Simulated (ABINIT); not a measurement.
# SrCl2 (Fm-3m): G0W0 in ABINIT against the k mesh, part 2 of 2

How does the gap of SrCl2 (Fm-3m) converge in the k mesh?

ABINIT 10.8.3; PBE and many-body steps on it, plane waves. Known limits of the many-body steps: not at the basis limit; no spin-orbit coupling; coarse k mesh.

So far. Step 4 (Empty states on the mesh, 4×4×4 mesh, 50 bands): On this mesh the gap is 5.343 eV. Step 5 (Screening, 1×1×1 mesh, 46 bands, screening to 106.1 eV): Local fields lower ε∞ by 12 %. On a Γ-centred mesh this coarse the value itself is usually too large, while a short band sum pulls it down.

## 8. 2×2×2

The self-energy is evaluated for the states that the input lists, and the levels follow from it, in one-shot runs by the linearised quasiparticle equation.

This step: G0W0 on PBE, plane waves, norm-conserving pseudopotentials.

Input file run.abi:

```
acell 3*1.0 Angstrom
rprim 
  -0.000000000000 3.488350000000 3.488350000000
  3.488350000000 -0.000000000000 3.488350000000
  3.488350000000 3.488350000000 -0.000000000000
ntypat 2
znucl 38 17
natom 3
typat 1 2 2
xred 
  0.000000000000 0.000000000000 0.000000000000
  0.250000000000 0.250000000000 0.250000000000
  0.750000000000 0.750000000000 0.750000000000
pp_dirpath "pseudos"
pseudos "Sr.upf, Cl.upf"
ecut 28
ngkpt 2 2 2
nshiftk 1
shiftk 0 0 0
kptopt 1
chksymbreak 0
istwfk *1
occopt 1
irdwfk 1
optdriver 4
nband 46
gwcalctyp 0
ecutsigx 28
symsigma 1
nkptgw 2
kptgw 
  0.5000000000 0.5000000000 0.0000000000
  0.0000000000 0.0000000000 0.0000000000
bdgw 
  10 14
  10 15
ecuteps 3.9
irdscr 1
ppmodel 1
indata_prefix "in"
outdata_prefix "out"
tmpdata_prefix "tmp"
```

Run with:

```
$ OMP_NUM_THREADS=1 mpirun -n 4 abinit run.abi > log
```

Numbers of over 12 decimals in the logs are rounded to 6 here.

The program printed:

```text
.Version 10.8.3 of ABINIT. v10.8.2 released Aug 2026.

 Symmetries : space group Fm -3 m (#225); Bravais cF (face-center cubic)
[... echo of the input left out ...]
== DATASET  1 ==================================================================
-   mpi_nproc: 4, omp_nthreads: 1 (-1 if OMP is not activated)

--- !DatasetInfo
iteration_state: {dtset: 1, }
dimensions: {natom: 3, nkpt: 3, mband: 46, nsppol: 1, nspinor: 1, nspden: 1, mpw: 4088, }
cutoff_energies: {ecut:  28.0, pawecutdg:  -1.0, }
electrons: {nelect:   2.40000000E+01, charge:   0.00000000E+00, occopt:   1.00000000E+00, tsmear:   1.00000000E-02, }

 SIGMA: Calculation of the GW corrections

 Based on a program developped by R.W. Godby, V. Olevano, G. Onida, and L. Reining.
 Incorporated in ABINIT by V. Olevano, G.-M. Rignanese, and M. Torrent.
.Using double precision arithmetic ; gwpc =  8

[... cell and pseudopotentials left out ...]
--------------------------------------------------------------------------------

 ==== K-mesh for the wavefunctions ====
 Number of points in the irreducible wedge :     3
[... list of points left out ...]
 Together with 48 symmetry operations and time-reversal symmetry
 yields     8 points in the full Brillouin Zone.

 ==== Q-mesh for screening function ====
 Number of points in the irreducible wedge :     3
[... list of points left out ...]
 Together with 48 symmetry operations and time-reversal symmetry
 yields     8 points in the full Brillouin Zone.

 vcoul_init : cutoff-mode = AUXILIARY_FUNCTION
 q-points for optical limit:   1
     1)      0.000010    0.000020    0.000030
 setmesh: FFT mesh size selected  =    45x   45x   45
          total number of points  =        91125

 Number of electrons calculated from density =   24.0000; Expected =   24.0000
[...]
number of omega for Sigma on real axis              0
 max omega for Sigma on real axis  [eV]           0.00
 zcut for avoiding poles [eV]                     0.10

 EPSILON^-1 parameters (SCR file):
 dimension of the eps^-1 matrix on file            181
 dimension of the eps^-1 matrix used               181
 number of plane-waves for wavefunctions          4015
 number of bands                                    46
 number of q-points in IBZ                           3
 number of frequencies                               2
 number of real frequencies                          1
 number of imag frequencies                          1

 matrix elements of self-energy operator (all in [eV])

 Perturbative Calculation

--- !SelfEnergy_ee
iteration_state: {dtset: 1, }
kpoint     : [   0.500,    0.500,    0.000, ]
spin       : 1
KS_gap     :    5.512
QP_gap     :    7.847
Delta_QP_KS:    2.335
data: !SigmaeeData |
     Band     E0 <VxcDFT>   SigX SigC(E0)      Z dSigC/dE  Sig(E)    E-E0       E
       10   1.271 -14.390 -18.136   2.754   0.816  -0.225 -15.200  -0.810   0.462
       11   1.271 -14.390 -18.136   2.754   0.816  -0.225 -15.200  -0.810   0.462
       12   1.668 -14.805 -18.519   2.775   0.816  -0.226 -15.571  -0.766   0.902
[...]
--- !SelfEnergy_ee
iteration_state: {dtset: 1, }
kpoint     : [   0.000,    0.000,    0.000, ]
spin       : 1
KS_gap     :    5.677
QP_gap     :    7.631
Delta_QP_KS:    1.954
data: !SigmaeeData |
     Band     E0 <VxcDFT>   SigX SigC(E0)      Z dSigC/dE  Sig(E)    E-E0       E
[...]
14   7.776  -9.730  -4.691  -2.663   0.864  -0.158  -7.677   2.053   9.828
       15   7.776  -9.730  -4.691  -2.663   0.864  -0.158  -7.677   2.053   9.828

== END DATASET(S) ==============================================================
================================================================================

 -outvars: echo values of variables after computation  --------
           etotal      0.0000000000E+00
            nband          46
             nkpt           3
          spgroup         225
 [... the other variables as echoed above ...]

 Calculation completed.
```

It took 3.6 s on 4 MPI ranks of Arm Neoverse V1, shared host; peak memory 0.57 GiB.

Numbers from this step:

```
G0W0 gap on the points computed              : 7.217 eV
starting gap on the mesh                     : 5.343 eV
k of the valence top                         : 0.5, 0.5, 0
k of the conduction bottom                   : 0, 0, 0
Z at the valence top                         : 0.816
Z at the conduction bottom                   : 0.867
least direct G0W0 gap on the computed points : 7.631 eV
```

The gap on the mesh goes from 5.34 eV to 7.22 eV, a correction of +1.87 eV.

## 9. Screening, 4×4×4 mesh, 46 bands, screening to 106.1 eV

This step: RPA screening on PBE, plane waves, norm-conserving pseudopotentials.

run.abi: that of step 8 with these lines changed.

```diff
@@ -16,3 +16,3 @@
 ecut 28
-ngkpt 2 2 2
+ngkpt 4 4 4
 nshiftk 1
@@ -24,17 +24,8 @@
 irdwfk 1
-optdriver 4
+optdriver 3
 nband 46
-gwcalctyp 0
-ecutsigx 28
-symsigma 1
-nkptgw 2
-kptgw 
-  0.5000000000 0.5000000000 0.0000000000
-  0.0000000000 0.0000000000 0.0000000000
-bdgw 
-  10 14
-  10 15
 ecuteps 3.9
-irdscr 1
-ppmodel 1
+inclvkb 2
+awtr 1
+symchi 1
 indata_prefix "in"
```

The program printed:

```text
.Version 10.8.3 of ABINIT. v10.8.2 released Aug 2026.

 Symmetries : space group Fm -3 m (#225); Bravais cF (face-center cubic)
[... echo of the input left out ...]
== DATASET  1 ==================================================================
-   mpi_nproc: 4, omp_nthreads: 1 (-1 if OMP is not activated)

--- !DatasetInfo
iteration_state: {dtset: 1, }
dimensions: {natom: 3, nkpt: 8, mband: 46, nsppol: 1, nspinor: 1, nspden: 1, mpw: 4088, }
cutoff_energies: {ecut:  28.0, pawecutdg:  -1.0, }
[...]
--------------------------------------------------------------------------------
[... chi0 elements left out ...]
 For q-point:  0.000010 0.000020 0.000030
  dielectric constant =   2.7189
  dielectric constant without local fields =   3.2201

  Average fulfillment of the sum rule on Im[epsilon] for q-point    1 :     49.06  [%]
[... wings left out ...]
  q-point number  2        q = ( 0.250000, 0.000000, 0.000000) [r.l.u.]
--------------------------------------------------------------------------------
[... chi0 elements left out ...]
  Average fulfillment of the sum rule on Im[epsilon] for q-point    2 :     70.10  [%]

 [... 6 further q-points ...]
```

Wall time 13 s (4 MPI ranks); peak memory 0.76 GiB.

Numbers from this step:

- ε∞ with local fields, on this mesh, along the program's q direction: 2.719
- the same without local fields: 3.220
- plasma frequency: 19.74 eV
- plane waves in the screening matrix: 181

## 10. 4×4×4

This step: G0W0 on PBE, plane waves, norm-conserving pseudopotentials.

run.abi: that of step 9 with these lines changed.

```diff
@@ -24,8 +24,17 @@
 irdwfk 1
-optdriver 3
+optdriver 4
 nband 46
+gwcalctyp 0
+ecutsigx 28
+symsigma 1
+nkptgw 2
+kptgw 
+  0.5000000000 0.5000000000 0.0000000000
+  0.0000000000 0.0000000000 0.0000000000
+bdgw 
+  10 14
+  10 15
 ecuteps 3.9
-inclvkb 2
-awtr 1
-symchi 1
+irdscr 1
+ppmodel 1
 indata_prefix "in"
```

The program printed:

```text
.Version 10.8.3 of ABINIT. v10.8.2 released Aug 2026.

 Symmetries : space group Fm -3 m (#225); Bravais cF (face-center cubic)
[... echo of the input left out ...]
== DATASET  1 ==================================================================
-   mpi_nproc: 4, omp_nthreads: 1 (-1 if OMP is not activated)

--- !DatasetInfo
iteration_state: {dtset: 1, }
dimensions: {natom: 3, nkpt: 8, mband: 46, nsppol: 1, nspinor: 1, nspden: 1, mpw: 4088, }
cutoff_energies: {ecut:  28.0, pawecutdg:  -1.0, }
[...]
Band     E0 <VxcDFT>   SigX SigC(E0)      Z dSigC/dE  Sig(E)    E-E0       E
[...]
14   7.776  -9.737  -4.790  -2.736   0.862  -0.160  -7.832   1.905   9.681
       15   7.776  -9.737  -4.790  -2.736   0.862  -0.160  -7.832   1.905   9.681

== END DATASET(S) ==============================================================
================================================================================

 -outvars: echo values of variables after computation  --------
           etotal      0.0000000000E+00
            nband          46
             nkpt           8
          spgroup         225
 [... the other variables as echoed above ...]

 Calculation completed.
```

Elapsed: 5.7 s, on 4 MPI ranks; peak memory 0.84 GiB; 22 s of CPU time.

This step gave:

```yaml
g0w0_gap_on_the_points_computed: 7.418 eV
starting_gap_on_the_mesh: 5.343 eV
k_of_the_valence_top: 0.5, 0.5, 0
k_of_the_conduction_bottom: 0, 0, 0
least_direct_g0w0_gap_on_the_computed_points: 7.822 eV
```

Against the run before, the gap moves by +0.201 eV.

## 11. The runs together

Times are wall times on 4 MPI ranks of Arm Neoverse V1, shared host, good to a factor of about two. A run's time includes the screening step that it read.

```csv
run,mesh,bands,screening cutoff (eV),DFT gap (eV),gap on the mesh (eV),direct (eV),ε∞ used,time
1×1×1,1×1×1,46,106.1,5.677,6.786,6.786,4.50,5.2 s
2×2×2,2×2×2,46,106.1,5.343,7.217,7.631,2.89,7.1 s
4×4×4,4×4×4,46,106.1,5.343,7.418,7.822,2.72,19 s
```

## 12. Results

| Item | Value |
| --- | --- |
| 1×1×1 | 6.786 eV |
| 2×2×2 | 7.217 eV |
| 4×4×4 | 7.418 eV |
| known limits | not at the basis limit; no spin-orbit coupling; coarse k mesh |

The setting moved: k mesh. From 1×1×1 to 4×4×4 the gap moves by +0.63 eV, for 3.7 times the time. The last step still moves it by +0.201 eV. Bands and screening cutoff are coupled, so a series along one setting does not show full convergence. Bands and cutoff are finite, so the gap is not at the basis limit. The miss can reach some tenths of an eV and take either sign; the mesh is an error of its own. The 1×1×1 mesh is coarse for this cell, which bears on the long-range parts of exchange and screening. The many-body steps are scalar-relativistic: spin-orbit coupling is not in them.

[Paths, hosts, dates, memory and timing lines, banners, echoed tables and standing remarks are left out of the program output.]

[Logs are printed without paths, hosts, clocks, repeated set-up lines and the standing remarks that a program may print on its own settings, such as how far it seeks lower states.]

[Runs of the session that timed out or met a known fault of the program may be left out.]

[Hosts, paths, dates, database ids (printed as entryN), source tags and the programs' standing remarks are cut or masked in the printed files.]

[G0W0 gaps are taken among the corrected bands and points alone; a level outside them can change the order at an edge.]

[Where the unnamed code stands beside ABINIT at settings called matched, ABINIT's density can come from a denser mesh and the files from another edition; pairs whose starting gaps differed by over 0.03 eV were left out, so agreement reads better than it is.]
